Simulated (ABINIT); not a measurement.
# RbH (Fm-3m): G0W0 in ABINIT against the k mesh

Aim: move the k mesh of a G0W0 run on RbH (Fm-3m) over a wide range.

Main program and level: ABINIT 10.8.3; LDA and many-body steps on it, plane waves.

This is a report of a sequence of runs, with most program output left out.

The database entry behind the starting cell differs from later determinations by our own check (0.1 to 0.3 % short, probably kX units), so it need not match the best structure at ambient conditions.

## Step 1: The structure

Symmetry: Fm-3m, No. 225, cubic system. The conventional cell has a = 6.037 Å, b = 6.037 Å, c = 6.037 Å, α = 90.00°, β = 90.00°, γ = 90.00°. Nearest to Rb lie 6 H at 3.02 Å. H has 6 Rb at 3.02 Å nearest. Farther neighbours are not listed.

The cell and positions come from the Crystallography Open Database and are kept as given unless a step says otherwise.

## Step 2: Empty states on the mesh, 4×4×4 mesh, 137 bands

This step: ABINIT 10.8.3; DFT, LDA, plane waves, norm-conserving pseudopotentials.

The sums over transitions need many empty states on a uniform mesh; this step solves for them.

The input, run.abi:

```
acell 3*1.0 Angstrom
rprim 
  0.000000000000 3.018500000000 3.018500000000
  3.018500000000 0.000000000000 3.018500000000
  3.018500000000 3.018500000000 0.000000000000
ntypat 2
znucl 37 1
natom 2
typat 1 2
xred 
  0.000000000000 0.000000000000 0.000000000000
  0.500000000000 0.500000000000 0.500000000000
pp_dirpath "pseudos"
pseudos "Rb.upf, H.upf"
ecut 31
ngkpt 4 4 4
nshiftk 1
shiftk 0 0 0
kptopt 1
chksymbreak 0
irdden 1
istwfk *1
nband 137
prtvol 0
optdriver 6
gwr_task "HDIAGO"
paral_kgb 0
occopt 1
indata_prefix "in"
outdata_prefix "out"
tmpdata_prefix "tmp"
```

The run is started by

```sh
> OMP_NUM_THREADS=1 mpirun -n 4 abinit run.abi > log
```

It took 42 s on 4 MPI ranks of Arm Neoverse V2, shared host; peak memory 2.3 GiB; 2.8 min of CPU time.

This step gave:

| Quantity | Value |
| --- | --- |
| gap | 2.536 eV |
| k of the valence top | 0.5, 0, 0 |
| k of the conduction bottom | 0.5, 0, 0 |
| least direct gap | 2.536 eV |
| k points computed | 8 |
| lowest point of the top converged band, above the valence top | 92.3685 eV |

On this mesh the gap is 2.536 eV.

The density comes from a self-consistent run that is not shown.

## Step 3: Empty states on the mesh, 2×2×2 mesh, 40 bands

run.abi: that of step 2 with these lines changed.

```diff
@@ -15,3 +15,3 @@
 ecut 31
-ngkpt 4 4 4
+ngkpt 2 2 2
 nshiftk 1
@@ -20,10 +20,10 @@
 chksymbreak 0
+iscf -2
 irdden 1
 istwfk *1
-nband 137
+nband 40
+nbdbuf 4
+tolwfr 1e-09
+nstep 60
 prtvol 0
-optdriver 6
-gwr_task "HDIAGO"
-paral_kgb 0
-occopt 1
 indata_prefix "in"
```

Run time: 4.1 s. Hardware: 4 MPI ranks; peak memory 0.26 GiB; 16 s of CPU time.

This step gave:

```
gap                                                           : 2.536 eV
k of the valence top                                          : 0.5, 0, 0
k of the conduction bottom                                    : 0.5, 0, 0
least direct gap                                              : 2.536 eV
k points computed                                             : 3
lowest point of the top converged band, above the valence top : 33.56 eV
```

On this mesh the gap is 2.536 eV.

## Step 4: Empty states on the mesh, 6×6×6 mesh, 40 bands

run.abi: that of step 3 with these lines changed.

```diff
@@ -15,3 +15,3 @@
 ecut 31
-ngkpt 2 2 2
+ngkpt 6 6 6
 nshiftk 1
```

It took 11 s on 4 MPI ranks; peak memory 0.29 GiB.

Numbers from this step:

- gap: 2.536 eV
- k of the valence top: 0.5, 0, 0
- k of the conduction bottom: 0.5, 0, 0
- least direct gap: 2.536 eV
- k points computed: 16
- lowest point of the top converged band, above the valence top: 33.56 eV

On this mesh the gap is 2.536 eV.

## Step 5: Screening, 2×2×2 mesh, 36 bands, screening to 106.1 eV

The RPA dielectric matrix is built and inverted for each q.

This step: RPA screening on LDA, plane waves, norm-conserving pseudopotentials.

run.abi: that of step 4 with these lines changed.

```diff
@@ -15,3 +15,3 @@
 ecut 31
-ngkpt 6 6 6
+ngkpt 2 2 2
 nshiftk 1
@@ -20,10 +20,11 @@
 chksymbreak 0
-iscf -2
-irdden 1
 istwfk *1
-nband 40
-nbdbuf 4
-tolwfr 1e-09
-nstep 60
-prtvol 0
+occopt 1
+irdwfk 1
+optdriver 3
+nband 36
+ecuteps 3.9
+inclvkb 2
+awtr 1
+symchi 1
 indata_prefix "in"
```

Wall time 1.9 s (4 MPI ranks); peak memory 0.1 GiB.

Numbers from this step:

| Property | Result |
| --- | --- |
| ε∞ with local fields, on this mesh, along the program's q direction | 4.951 |
| the same without local fields | 5.642 |
| plasma frequency | 15.83 eV |
| plane waves in the screening matrix | 137 |

Local fields lower ε∞ by 12 %. On a Γ-centred mesh this coarse the value itself is usually too large, while a short band sum pulls it down.

## Step 6: 2×2×2

This step: G0W0 on LDA, plane waves, norm-conserving pseudopotentials.

run.abi: that of step 5 with these lines changed.

```diff
@@ -23,8 +23,17 @@
 irdwfk 1
-optdriver 3
+optdriver 4
 nband 36
+gwcalctyp 0
+ecutsigx 31
+symsigma 1
+nkptgw 2
+kptgw 
+  0.5000000000 0.0000000000 0.0000000000
+  0.0000000000 0.0000000000 0.0000000000
+bdgw 
+  3 8
+  2 9
 ecuteps 3.9
-inclvkb 2
-awtr 1
-symchi 1
+irdscr 1
+ppmodel 1
 indata_prefix "in"
```

Wall time 2.4 s (4 MPI ranks); peak memory 0.14 GiB; 9.1 s of CPU time.

This step gave:

* G0W0 gap on the points computed: 4.366 eV
* starting gap on the mesh: 2.536 eV
* k of the valence top: 0.5, 0, 0
* k of the conduction bottom: 0.5, 0, 0
* Z at the valence top: 0.77
* Z at the conduction bottom: 0.814
* least direct G0W0 gap on the computed points: 4.366 eV

## Step 7: Screening, 4×4×4 mesh, 36 bands, screening to 106.1 eV

This step: RPA screening on LDA, plane waves, norm-conserving pseudopotentials.

run.abi: that of step 6 with these lines changed.

```diff
@@ -15,3 +15,3 @@
 ecut 31
-ngkpt 2 2 2
+ngkpt 4 4 4
 nshiftk 1
@@ -23,17 +23,8 @@
 irdwfk 1
-optdriver 4
+optdriver 3
 nband 36
-gwcalctyp 0
-ecutsigx 31
-symsigma 1
-nkptgw 2
-kptgw 
-  0.5000000000 0.0000000000 0.0000000000
-  0.0000000000 0.0000000000 0.0000000000
-bdgw 
-  3 8
-  2 9
 ecuteps 3.9
-irdscr 1
-ppmodel 1
+inclvkb 2
+awtr 1
+symchi 1
 indata_prefix "in"
```

The job ended after 4 s (4 MPI ranks; peak memory 0.47 GiB; 16 s of CPU time).

Numbers from this step:

```
ε∞ with local fields, on this mesh, along the program's q direction : 2.898
the same without local fields                                       : 3.317
plasma frequency                                                    : 15.83 eV
plane waves in the screening matrix                                 : 137
```

## Step 8: 4×4×4

The self-energy is evaluated for the states that the input lists, and the levels follow from it, in one-shot runs by the linearised quasiparticle equation.

This step: G0W0 on LDA, plane waves, norm-conserving pseudopotentials.

run.abi: that of step 7 with these lines changed.

```diff
@@ -23,8 +23,17 @@
 irdwfk 1
-optdriver 3
+optdriver 4
 nband 36
+gwcalctyp 0
+ecutsigx 31
+symsigma 1
+nkptgw 2
+kptgw 
+  0.5000000000 0.0000000000 0.0000000000
+  0.0000000000 0.0000000000 0.0000000000
+bdgw 
+  3 8
+  2 9
 ecuteps 3.9
-inclvkb 2
-awtr 1
-symchi 1
+irdscr 1
+ppmodel 1
 indata_prefix "in"
```

Wall time 3.4 s (4 MPI ranks); peak memory 0.5 GiB; 13 s of CPU time.

Numbers from this step:

```
G0W0 gap on the points computed              : 4.944 eV
starting gap on the mesh                     : 2.536 eV
k of the valence top                         : 0.5, 0, 0
k of the conduction bottom                   : 0.5, 0, 0
Z at the valence top                         : 0.783
Z at the conduction bottom                   : 0.838
least direct G0W0 gap on the computed points : 4.944 eV
```

The gap on the mesh goes from 2.54 eV to 4.94 eV, a correction of +2.41 eV.

## Step 9: Screening, 6×6×6 mesh, 36 bands, screening to 106.1 eV

This step: RPA screening on LDA, plane waves, norm-conserving pseudopotentials.

run.abi: that of step 8 with these lines changed.

```diff
@@ -15,3 +15,3 @@
 ecut 31
-ngkpt 4 4 4
+ngkpt 6 6 6
 nshiftk 1
@@ -23,17 +23,8 @@
 irdwfk 1
-optdriver 4
+optdriver 3
 nband 36
-gwcalctyp 0
-ecutsigx 31
-symsigma 1
-nkptgw 2
-kptgw 
-  0.5000000000 0.0000000000 0.0000000000
-  0.0000000000 0.0000000000 0.0000000000
-bdgw 
-  3 8
-  2 9
 ecuteps 3.9
-irdscr 1
-ppmodel 1
+inclvkb 2
+awtr 1
+symchi 1
 indata_prefix "in"
```

It took 16 s on 4 MPI ranks; peak memory 0.67 GiB.

This step gave:

- ε∞ with local fields, on this mesh, along the program's q direction: 2.790
- the same without local fields: 3.201
- plasma frequency: 15.83 eV
- plane waves in the screening matrix: 137

## Step 10: 6×6×6

This step: G0W0 on LDA, plane waves, norm-conserving pseudopotentials.

run.abi: that of step 9 with these lines changed.

```diff
@@ -23,8 +23,17 @@
 irdwfk 1
-optdriver 3
+optdriver 4
 nband 36
+gwcalctyp 0
+ecutsigx 31
+symsigma 1
+nkptgw 2
+kptgw 
+  0.5000000000 0.0000000000 0.0000000000
+  0.0000000000 0.0000000000 0.0000000000
+bdgw 
+  3 8
+  2 9
 ecuteps 3.9
-inclvkb 2
-awtr 1
-symchi 1
+irdscr 1
+ppmodel 1
 indata_prefix "in"
```

It took 5.8 s on 4 MPI ranks; peak memory 0.65 GiB.

Numbers from this step:

* G0W0 gap on the points computed: 4.983 eV
* starting gap on the mesh: 2.536 eV
* k of the valence top: 0.5, 0, 0
* k of the conduction bottom: 0.5, 0, 0
* least direct G0W0 gap on the computed points: 4.983 eV

Against the run before, the gap moves by +0.039 eV.

## Step 11: Side by side

Times are wall times on 4 MPI ranks of Arm Neoverse V2, shared host, good to a factor of about two. A run's time includes the screening step that it read.

```csv
run,mesh,bands,screening cutoff (eV),DFT gap (eV),gap on the mesh (eV),direct (eV),ε∞ used,time
2×2×2,2×2×2,36,106.1,2.536,4.366,4.366,4.95,4.3 s
4×4×4,4×4×4,36,106.1,2.536,4.944,4.944,2.90,7.3 s
6×6×6,6×6×6,36,106.1,2.536,4.983,4.983,2.79,22 s
```

## Step 12: Outcome

```json
{
 "2×2×2": "4.366 eV",
 "4×4×4": "4.944 eV",
 "6×6×6": "4.983 eV",
 "known limits": "not at the basis limit; no spin-orbit coupling; coarse k mesh"
}
```

What this shows: The setting moved: k mesh. From 2×2×2 to 6×6×6 the gap moves by +0.62 eV, for 5.1 times the time. The last step still moves it by +0.039 eV. Bands and screening cutoff are coupled, so a series along one setting does not show full convergence. Bands and cutoff are finite, so the gap is not at the basis limit. The miss can reach some tenths of an eV and take either sign; the mesh is an error of its own. In the G0W0 runs levels were corrected at 2 k points alone, so a gap called «on the mesh» is the least over those, and an edge elsewhere would be missed. The 2×2×2 mesh is coarse for this cell, which bears on the long-range parts of exchange and screening. The many-body steps are scalar-relativistic: spin-orbit coupling is not in them.

[Paths, hosts, dates, memory and timing lines, banners, echoed tables and standing remarks are left out of the program output.]

[Logs are printed without paths, hosts, clocks, repeated set-up lines and the standing remarks that a program may print on its own settings, such as how far it seeks lower states.]

[Runs of the session that timed out or met a known fault of the program may be left out.]

[Hosts, paths, dates, database ids (printed as entryN), source tags and the programs' standing remarks are cut or masked in the printed files.]

[G0W0 gaps are taken among the corrected bands and points alone; a level outside them can change the order at an edge.]

[Where the unnamed code stands beside ABINIT at settings called matched, ABINIT's density can come from a denser mesh and the files from another edition; pairs whose starting gaps differed by over 0.03 eV were left out, so agreement reads better than it is.]
